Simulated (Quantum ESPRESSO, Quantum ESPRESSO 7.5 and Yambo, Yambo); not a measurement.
# Quasiparticle gap of Mg2Ge (Fm-3m) in Yambo

Wanted: ground state, empty states, screening and self-energy for Mg2Ge (Fm-3m).

Program: Quantum ESPRESSO 7.5 and Yambo 5.3.0. Level of theory: PBE and many-body steps on it, plane waves. Results are calculated unless marked as measured.

The database entry behind the starting cell differs from later determinations by our own check (0.1 to 0.3 % short, probably kX units), so it need not match the best structure at ambient conditions.

### Step 1. The structure

It takes space group Fm-3m (No. 225, cubic). Conventional cell: a = 6.378 Å, b = 6.378 Å, c = 6.378 Å, α = 90.00°, β = 90.00°, γ = 90.00°. Nearest to Mg lie 4 Ge at 2.76 Å. Nearest to Ge lie 8 Mg at 2.76 Å. Farther neighbours are not listed.

Coordinates:

```cif
data_structure
_symmetry_space_group_name_H-M 'P 1'
_symmetry_Int_Tables_number 1
_cell_length_a 4.5099
_cell_length_b 4.5099
_cell_length_c 4.5099
_cell_angle_alpha 60.000
_cell_angle_beta 60.000
_cell_angle_gamma 60.000
_cell_volume 64.86
loop_
_atom_site_label
_atom_site_type_symbol
_atom_site_fract_x
_atom_site_fract_y
_atom_site_fract_z
_atom_site_occupancy
Mg1 Mg 0.25000 0.25000 0.25000 1
Mg2 Mg 0.75000 0.75000 0.75000 1
Ge3 Ge 0.00000 0.00000 0.00000 1
```

The cell and positions come from the Crystallography Open Database and are kept as given unless a step says otherwise.

### Step 2. Ground state

This step: Quantum ESPRESSO 7.5; DFT, PBE, plane waves, norm-conserving pseudopotentials.

The ground-state density comes first.

pw.in reads:

```
&control
  calculation = 'scf'
  prefix = 'x'
  outdir = 'o'
  pseudo_dir = 'pseudo'
/
&system
  ibrav = 0
  nat = 3
  ntyp = 2
  ecutwfc = 116.0
  nbnd = 26
  force_symmorphic = .true.
/
&electrons
  conv_thr = 1e-10
  electron_maxstep = 80
  mixing_beta = 0.5
/
ATOMIC_SPECIES
  Mg 24.305 Mg.upf
  Ge 72.63 Ge.upf
CELL_PARAMETERS angstrom
  0.0000000000 3.1890000000 3.1890000000
  3.1890000000 0.0000000000 3.1890000000
  3.1890000000 3.1890000000 -0.0000000000
ATOMIC_POSITIONS crystal
  Mg 0.2500000000 0.2500000000 0.2500000000
  Mg 0.7500000000 0.7500000000 0.7500000000
  Ge 0.0000000000 0.0000000000 0.0000000000
K_POINTS automatic
  6 6 6 0 0 0
```

Started as:

```sh
$ OMP_NUM_THREADS=1 mpirun -n 4 pw.x -nk 4 -in pw.in > pw.out
```

The log of the run:

```text
Program PWSCF v.7.5 starts

     This program is part of the open-source Quantum ESPRESSO suite
     for quantum simulation of materials; please cite
         "P. Giannozzi et al., J. Phys.:Condens. Matter 21 395502 (2009);
         "P. Giannozzi et al., J. Phys.:Condens. Matter 29 465901 (2017);
         "P. Giannozzi et al., J. Chem. Phys. 152 154105 (2020);
     in publications or presentations arising from this work. More details at
     Message from routine setup:
     using ibrav=0 with symmetry is DISCOURAGED, use correct ibrav instead

     G-vector sticks info

     bravais-lattice index     =            0
     lattice parameter (alat)  =       8.5225  a.u.
     unit-cell volume          =     437.7137 (a.u.)^3
     number of atoms/cell      =            3
     number of atomic types    =            2
     number of electrons       =        42.00
     number of Kohn-Sham states=           26
     kinetic-energy cutoff     =     116.0000  Ry
     charge density cutoff     =     464.0000  Ry
     scf convergence threshold =      1.0E-10
     mixing beta               =       0.5000
     number of iterations used =            8  plain     mixing
     Exchange-correlation= PBE
                           (   1   4   3   4   0   0   0)

     celldm(1)=   8.522527  celldm(2)=   0.000000  celldm(3)=   0.000000
     celldm(4)=   0.000000  celldm(5)=   0.000000  celldm(6)=   0.000000

     crystal axes: (cart. coord. in units of alat)
               a(1) = (   0.000000   0.707107   0.707107 )
               a(2) = (   0.707107   0.000000   0.707107 )
               a(3) = (   0.707107   0.707107  -0.000000 )

     reciprocal axes: (cart. coord. in units 2 pi/alat)
               b(1) = ( -0.707107  0.707107  0.707107 )
               b(2) = (  0.707107 -0.707107  0.707107 )
               b(3) = (  0.707107  0.707107 -0.707107 )
     Pseudo is Norm-conserving, Zval = 10.0
     Generated using ONCVPSP code by D. R. Hamann
     Using radial grid of 1510 points,  4 beta functions with:
     Pseudo is Norm-conserving + core correction, Zval = 22.0
     Generated using ONCVPSP code by D. R. Hamann
     Using radial grid of 1560 points,  6 beta functions with:
     Mg               10.00    24.30500     Mg( 1.00)
     Ge               22.00    72.63000     Ge( 1.00)

     48 Sym. Ops., with inversion, found

   Cartesian axes

     site n.     atom                  positions (alat units)
         1        Mg     tau(   1) = (   0.3535534   0.3535534   0.3535534  )
         2        Mg     tau(   2) = (   1.0606602   1.0606602   1.0606602  )
         3        Ge     tau(   3) = (   0.0000000   0.0000000   0.0000000  )

     number of k points=    16
                       cart. coord. in units 2pi/alat
        k(    1) = (   0.0000000   0.0000000   0.0000000), wk =   0.0092593
        k(    2) = (   0.1178511   0.1178511  -0.1178511), wk =   0.0740741
        k(    3) = (   0.2357023   0.2357023  -0.2357023), wk =   0.0740741
        k(    4) = (  -0.3535534  -0.3535534   0.3535534), wk =   0.0370370
        k(    5) = (   0.2357023   0.0000000  -0.0000000), wk =   0.0555556
        k(    6) = (   0.3535534   0.1178511  -0.1178511), wk =   0.2222222
        k(    7) = (  -0.2357023  -0.4714045   0.4714045), wk =   0.2222222
        k(    8) = (  -0.1178511  -0.3535534   0.3535534), wk =   0.2222222
        k(    9) = (   0.0000000  -0.2357023   0.2357023), wk =   0.1111111
        k(   10) = (   0.4714045   0.0000000  -0.0000000), wk =   0.0555556
     [... 4 further rows ...]
        k(   15) = (  -0.1178511  -0.3535534   0.5892557), wk =   0.2222222
        k(   16) = (  -0.7071068   0.2357023   0.0000000), wk =   0.1111111

     Dense  grid:    74129 G-vectors     FFT dimensions: (  60,  60,  60)

     Initial potential from superposition of free atoms

     starting charge      41.9976, renormalised to      42.0000
     Starting wfcs are   23 randomized atomic wfcs +    3 random wfcs

     per-process dynamical memory:    59.3 Mb

     Self-consistent Calculation

     iteration #  1     ecut=   116.00 Ry     beta= 0.50

     Threshold (ethr) on eigenvalues was too large:
     Diagonalizing with lowered threshold

     total energy              =    -796.91517570 Ry
     estimated scf accuracy    <       0.11706956 Ry

     iteration #  2     ecut=   116.00 Ry     beta= 0.50

     total energy              =    -796.93221540 Ry
     estimated scf accuracy    <       0.00670812 Ry

     iteration #  3     ecut=   116.00 Ry     beta= 0.50

     total energy              =    -796.93277410 Ry
     estimated scf accuracy    <       0.00112700 Ry

     iteration #  4     ecut=   116.00 Ry     beta= 0.50

     total energy              =    -796.93281305 Ry
     estimated scf accuracy    <       0.00008416 Ry

     iteration #  5     ecut=   116.00 Ry     beta= 0.50

     total energy              =    -796.93281725 Ry
     estimated scf accuracy    <       0.00000190 Ry

     iteration #  6     ecut=   116.00 Ry     beta= 0.50

     total energy              =    -796.93281765 Ry
     estimated scf accuracy    <       0.00000093 Ry

     iteration #  7     ecut=   116.00 Ry     beta= 0.50

     total energy              =    -796.93281782 Ry
     estimated scf accuracy    <          3.1E-09 Ry

     iteration #  8     ecut=   116.00 Ry     beta= 0.50

     total energy              =    -796.93281782 Ry
     estimated scf accuracy    <          5.4E-10 Ry

     iteration #  9     ecut=   116.00 Ry     beta= 0.50

     End of self-consistent calculation

          k = 0.0000 0.0000 0.0000 (  9257 PWs)   bands (ev):

  -155.2770-102.4054-102.4054-102.4054 -68.6299 -68.6270 -35.4076 -35.4076
   -35.4076 -35.3938 -35.3938 -35.3938 -16.1336 -16.1336 -16.1336 -16.1155
   -16.1155  -2.2447   7.5212   7.5212   7.5212   8.5667  10.3316  10.3316
    10.3316  13.6739

          k = 0.1179 0.1179-0.1179 (  9270 PWs)   bands (ev):

  -155.2770-102.4054-102.4054-102.4054 -68.6297 -68.6272 -35.4067 -35.4066
   -35.4066 -35.3948 -35.3947 -35.3947 -16.1336 -16.1333 -16.1333 -16.1154
   -16.1154  -2.0155   5.5982   7.2666   7.2666   9.1370  10.7413  10.7413
    11.2789  12.6545

          k = 0.2357 0.2357-0.2357 (  9222 PWs)   bands (ev):

  -155.2770-102.4054-102.4054-102.4054 -68.6292 -68.6278 -35.4044 -35.4042
   -35.4042 -35.3976 -35.3973 -35.3973 -16.1336 -16.1328 -16.1328 -16.1153
   -16.1153  -1.4263   3.5768   6.9150   6.9150   8.7109  10.5504  10.5504
    12.6183  13.5621

          k =-0.3536-0.3536 0.3536 (  9264 PWs)   bands (ev):

     [... further k-points ...]

     highest occupied, lowest unoccupied level (ev):     7.5212    7.6559

!    total energy              =    -796.93281782 Ry
     estimated scf accuracy    <          2.1E-11 Ry

     The total energy is the sum of the following terms:
     one-electron contribution =    -720.71129743 Ry
     hartree contribution      =     347.47108677 Ry
     xc contribution           =     -86.86310765 Ry
     ewald contribution        =    -336.82949950 Ry

     convergence has been achieved in   9 iterations

     XML data file, charge density, pseudopotentials, collected wavefunctions

=------------------------------------------------------------------------------=
   JOB DONE.
=------------------------------------------------------------------------------=
```

Run time: 13 s. Hardware: 4 MPI ranks of Arm Neoverse V2, shared host; peak memory 0.46 GiB; 50 s of CPU time.

Numbers from this step:

```
total energy               : -10842.8234 eV
gap                        : 0.1347 eV
k of the valence top       : 0, 0, 0
k of the conduction bottom : 0, -0.5, -0.5
least direct gap           : 1.045 eV
```

The gap is indirect, with the least direct gap 0.91 eV higher.

### Step 3. Bands along the symmetry lines

The cheap functional maps the bands first; the places of the edges decide which points the dearer methods must see.

pw.in reads:

```
&control
  calculation = 'bands'
  prefix = 'x'
  outdir = 'o'
  pseudo_dir = 'pseudo'
/
&system
  ibrav = 0
  nat = 3
  ntyp = 2
  ecutwfc = 116.0
  nbnd = 27
  force_symmorphic = .true.
/
&electrons
  conv_thr = 1e-9
  electron_maxstep = 80
  diago_full_acc = .true.
  diago_thr_init = 5e-6
/
ATOMIC_SPECIES
  Mg 24.305 Mg.upf
  Ge 72.63 Ge.upf
CELL_PARAMETERS angstrom
  0.0000000000 3.1890000000 3.1890000000
  3.1890000000 0.0000000000 3.1890000000
  3.1890000000 3.1890000000 -0.0000000000
ATOMIC_POSITIONS crystal
  Mg 0.2500000000 0.2500000000 0.2500000000
  Mg 0.7500000000 0.7500000000 0.7500000000
  Ge 0.0000000000 0.0000000000 0.0000000000
K_POINTS crystal
  50
  0.00000000 0.00000000 0.00000000 1
  0.06250000 0.00000000 0.06250000 1
  0.12500000 0.00000000 0.12500000 1
  0.18750000 0.00000000 0.18750000 1
  0.25000000 0.00000000 0.25000000 1
  0.31250000 0.00000000 0.31250000 1
  0.37500000 0.00000000 0.37500000 1
  0.43750000 0.00000000 0.43750000 1
  0.50000000 0.00000000 0.50000000 1
  0.51562500 0.03125000 0.51562500 1
  0.53125000 0.06250000 0.53125000 1
  0.54687500 0.09375000 0.54687500 1
  0.56250000 0.12500000 0.56250000 1
  0.57812500 0.15625000 0.57812500 1
  0.59375000 0.18750000 0.59375000 1
  0.60937500 0.21875000 0.60937500 1
  0.62500000 0.25000000 0.62500000 1
  0.37500000 0.37500000 0.75000000 1
  0.32812500 0.32812500 0.65625000 1
  0.28125000 0.28125000 0.56250000 1
  0.23437500 0.23437500 0.46875000 1
  0.18750000 0.18750000 0.37500000 1
  0.14062500 0.14062500 0.28125000 1
  0.09375000 0.09375000 0.18750000 1
  0.04687500 0.04687500 0.09375000 1
  0.00000000 0.00000000 0.00000000 1
  0.06250000 0.06250000 0.06250000 1
  0.12500000 0.12500000 0.12500000 1
  0.18750000 0.18750000 0.18750000 1
  0.25000000 0.25000000 0.25000000 1
  0.31250000 0.31250000 0.31250000 1
  0.37500000 0.37500000 0.37500000 1
  0.43750000 0.43750000 0.43750000 1
  0.50000000 0.50000000 0.50000000 1
  0.50000000 0.46875000 0.53125000 1
  0.50000000 0.43750000 0.56250000 1
  0.50000000 0.40625000 0.59375000 1
  0.50000000 0.37500000 0.62500000 1
  0.50000000 0.34375000 0.65625000 1
  0.50000000 0.31250000 0.68750000 1
  0.50000000 0.28125000 0.71875000 1
  0.50000000 0.25000000 0.75000000 1
  0.50000000 0.21875000 0.71875000 1
  0.50000000 0.18750000 0.68750000 1
  0.50000000 0.15625000 0.65625000 1
  0.50000000 0.12500000 0.62500000 1
  0.50000000 0.09375000 0.59375000 1
  0.50000000 0.06250000 0.56250000 1
  0.50000000 0.03125000 0.53125000 1
  0.50000000 0.00000000 0.50000000 1
```

The log of the run:

```text
[banner, memory and clock lines left out]
Program PWSCF v.7.5 starts

     Atomic positions and unit cell read from directory:
     o/x.save/

     Message from routine setup:
     using ibrav=0 with symmetry is DISCOURAGED, use correct ibrav instead

     G-vector sticks info

     bravais-lattice index     =            0
     lattice parameter (alat)  =       8.5225  a.u.
     unit-cell volume          =     437.7137 (a.u.)^3
     number of atoms/cell      =            3
     number of atomic types    =            2
     number of electrons       =        42.00
     number of Kohn-Sham states=           27
     kinetic-energy cutoff     =     116.0000  Ry
     charge density cutoff     =     464.0000  Ry
     Exchange-correlation= PBE
                           (   1   4   3   4   0   0   0)

     celldm(1)=   8.522527  celldm(2)=   0.000000  celldm(3)=   0.000000
     celldm(4)=   0.000000  celldm(5)=   0.000000  celldm(6)=   0.000000

     crystal axes: (cart. coord. in units of alat)
               a(1) = (   0.000000   0.707107   0.707107 )
               a(2) = (   0.707107   0.000000   0.707107 )
               a(3) = (   0.707107   0.707107  -0.000000 )

     reciprocal axes: (cart. coord. in units 2 pi/alat)
               b(1) = ( -0.707107  0.707107  0.707107 )
               b(2) = (  0.707107 -0.707107  0.707107 )
               b(3) = (  0.707107  0.707107 -0.707107 )
     Pseudo is Norm-conserving, Zval = 10.0
     Generated using ONCVPSP code by D. R. Hamann
     Using radial grid of 1510 points,  4 beta functions with:
     Pseudo is Norm-conserving + core correction, Zval = 22.0
     Generated using ONCVPSP code by D. R. Hamann
     Using radial grid of 1560 points,  6 beta functions with:
     Mg               10.00    24.30500     Mg( 1.00)
     Ge               22.00    72.63000     Ge( 1.00)

     48 Sym. Ops., with inversion, found

   Cartesian axes

     site n.     atom                  positions (alat units)
         1        Mg     tau(   1) = (   0.3535534   0.3535534   0.3535534  )
         2        Mg     tau(   2) = (   1.0606602   1.0606602   1.0606602  )
         3        Ge     tau(   3) = (   0.0000000   0.0000000   0.0000000  )

     number of k points=    50
                       cart. coord. in units 2pi/alat
        k(    1) = (   0.0000000   0.0000000   0.0000000), wk =   0.0400000
        k(    2) = (   0.0000000   0.0883883   0.0000000), wk =   0.0400000
        k(    3) = (   0.0000000   0.1767767   0.0000000), wk =   0.0400000
[...]
[... 38 further rows ...]
        k(   49) = (   0.0441942   0.7071068   0.0000000), wk =   0.0400000
        k(   50) = (   0.0000000   0.7071068   0.0000000), wk =   0.0400000

     Dense  grid:    74129 G-vectors     FFT dimensions: (  60,  60,  60)

     The potential is recalculated from file :
     o/x.save/charge-density

     Starting wfcs are   23 randomized atomic wfcs +    4 random wfcs

     Band Structure Calculation

     End of band structure calculation

          k = 0.0000 0.0000 0.0000 (  9257 PWs)   bands (ev):

  -155.2769-102.4054-102.4054-102.4054 -68.6299 -68.6270 -35.4075 -35.4075
   -35.4075 -35.3938 -35.3938 -35.3938 -16.1335 -16.1335 -16.1335 -16.1154
   -16.1154  -2.2447   7.5212   7.5212   7.5212   8.5667  10.3316  10.3316
    10.3316  13.6507  13.6739

          k = 0.0000 0.0884 0.0000 (  9297 PWs)   bands (ev):

  -155.2769-102.4054-102.4054-102.4054 -68.6299 -68.6271 -35.4076 -35.4076
   -35.4069 -35.3944 -35.3937 -35.3937 -16.1336 -16.1335 -16.1335 -16.1155
[...]
10.5582  12.8508  13.7049

          k = 0.0000 0.1768 0.0000 (  9265 PWs)   bands (ev):

  -155.2769-102.4054-102.4054-102.4054 -68.6298 -68.6272 -35.4078 -35.4078
[...]
11.1200  11.8915  13.8673

          k = 0.0000 0.2652-0.0000 (  9245 PWs)   bands (ev):

[...]
k =-0.0000 0.4419 0.0000 (  9229 PWs)   bands (ev):

[...]
k = 0.0000 0.5303-0.0000 (  9244 PWs)   bands (ev):

[...]
k =-0.0000 0.6187 0.0000 (  9236 PWs)   bands (ev):

[...]
k = 0.5303 0.5303-0.0000 (  9214 PWs)   bands (ev):

[...]
k = 0.1326 0.7071-0.0000 (  9222 PWs)   bands (ev):

[...]
k = 0.0884 0.7071-0.0000 (  9222 PWs)   bands (ev):

[...]
k = 0.0442 0.7071 0.0000 (  9228 PWs)   bands (ev):

  -155.2769-102.4054-102.4054-102.4054 -68.6289 -68.6280 -35.4111 -35.4092
[...]
15.4546  15.9431  16.4983

          k = 0.0000 0.7071 0.0000 (  9272 PWs)   bands (ev):

  -155.2769-102.4054-102.4054-102.4054 -68.6289 -68.6280 -35.4111 -35.4092
   -35.4092 -35.3924 -35.3924 -35.3910 -16.1350 -16.1314 -16.1314 -16.1162
   -16.1143  -0.5375   2.9739   5.4995   5.4995   7.6559   8.0643  15.4447
    15.4447  16.4434  16.5541

     XML data file, pseudopotentials, collected wavefunctions
```

Run time: 9.2 s. Hardware: 4 MPI ranks; peak memory 0.35 GiB.

Numbers from this step:

```
gap                        : 0.1347 eV
k of the valence top       : 0, 0, 0
k of the conduction bottom : 0.5, 0, 0.5
least direct gap           : 1.045 eV
```

The gap is 0.135 eV, as in the run before at this level.

Electronic bands along the path, in eV, zero at the top of the highest filled band:

```
    point  band 18  band 19  band 20  band 21  band 22  band 23  band 24  band 25
        Γ    -9.77     0.00     0.00     0.00     1.05     2.81     2.81     2.81
  halfway    -9.10    -2.73    -1.30    -1.30     1.37     1.74     5.12     5.12
        X    -8.06    -4.55    -2.02    -2.02     0.13     0.54     7.92     7.92
  halfway    -8.05    -4.44    -2.67    -1.94     0.38     1.35     7.19     7.23
        U    -8.08    -4.11    -3.52    -1.69     0.70     3.13     6.06     6.10
jump to K    -8.08    -4.11    -3.52    -1.69     0.70     3.13     6.06     6.10
  halfway    -9.04    -3.17    -2.01    -0.40     2.28     3.61     3.67     3.70
        Γ    -9.77     0.00     0.00     0.00     1.05     2.81     2.81     2.81
  halfway    -9.27    -3.01    -0.45    -0.45     1.40     3.25     3.25     4.78
        L    -8.52    -4.87    -0.74    -0.74     1.01     2.75     2.75     4.84
  halfway    -8.30    -4.48    -2.61    -1.52     2.26     2.37     4.73     5.33
        W    -8.03    -3.69    -3.69    -2.72     2.78     3.73     3.78     3.78
  halfway    -8.04    -4.33    -2.73    -2.43     1.13     1.64     5.87     6.34
        X    -8.06    -4.55    -2.02    -2.02     0.13     0.54     7.92     7.92
```

The electronic bands as a text plot (rows in eV, shown from -8.0 to 4.1 only):

```
    3.9 |                     +++++++      +         +   +++
    3.4 |  ++             +      ++      ++++       +    + +
    2.8 |++              +         ++++++++  +++++++   ++++ +
    2.3 |  +++                  +++                 +++++  +
    1.8 |    +++        +     ++   ++    ++         ++      ++
    1.3 | +   ++       +    ++       +  +  +++++  ++         ++
    0.8 |+      +++++ +  +++          ++        ++            +++
    0.3 |         +++++++                                      ++
   -0.2 |**                     ************
   -0.7 | ****                **   ***  *   ********
   -1.2 |  ** **           ***   **      **       ****
   -1.7 |       ***    ****        **               * **
   -2.2 |    *     ****         *          *         *  *    ****
   -2.7 |     **       **     ** **                   *  ******
   -3.2 |       **       *  **  *           *          **   *
   -3.7 |                 ******             **          ***
   -4.2 |         ***  ****                    *       **   ***
   -4.7 |            **                         *******        **
   -5.2 |
   -5.7 |
   -6.2 |
   -6.7 |
   -7.2 |
   -7.7 |
         Γ           X  U|K            Γ         L        W     X
```

(Continued in part 2 of 3.)

[Paths, hosts, dates, memory and timing lines, banners, echoed tables and standing remarks are left out of the program output.]

[Logs are printed without paths, hosts, clocks, repeated set-up lines and the standing remarks that a program may print on its own settings, such as how far it seeks lower states.]

[Runs of the session that timed out or met a known fault of the program may be left out.]

[Hosts, paths, dates, database ids (printed as entryN), source tags and the programs' standing remarks are cut or masked in the printed files.]
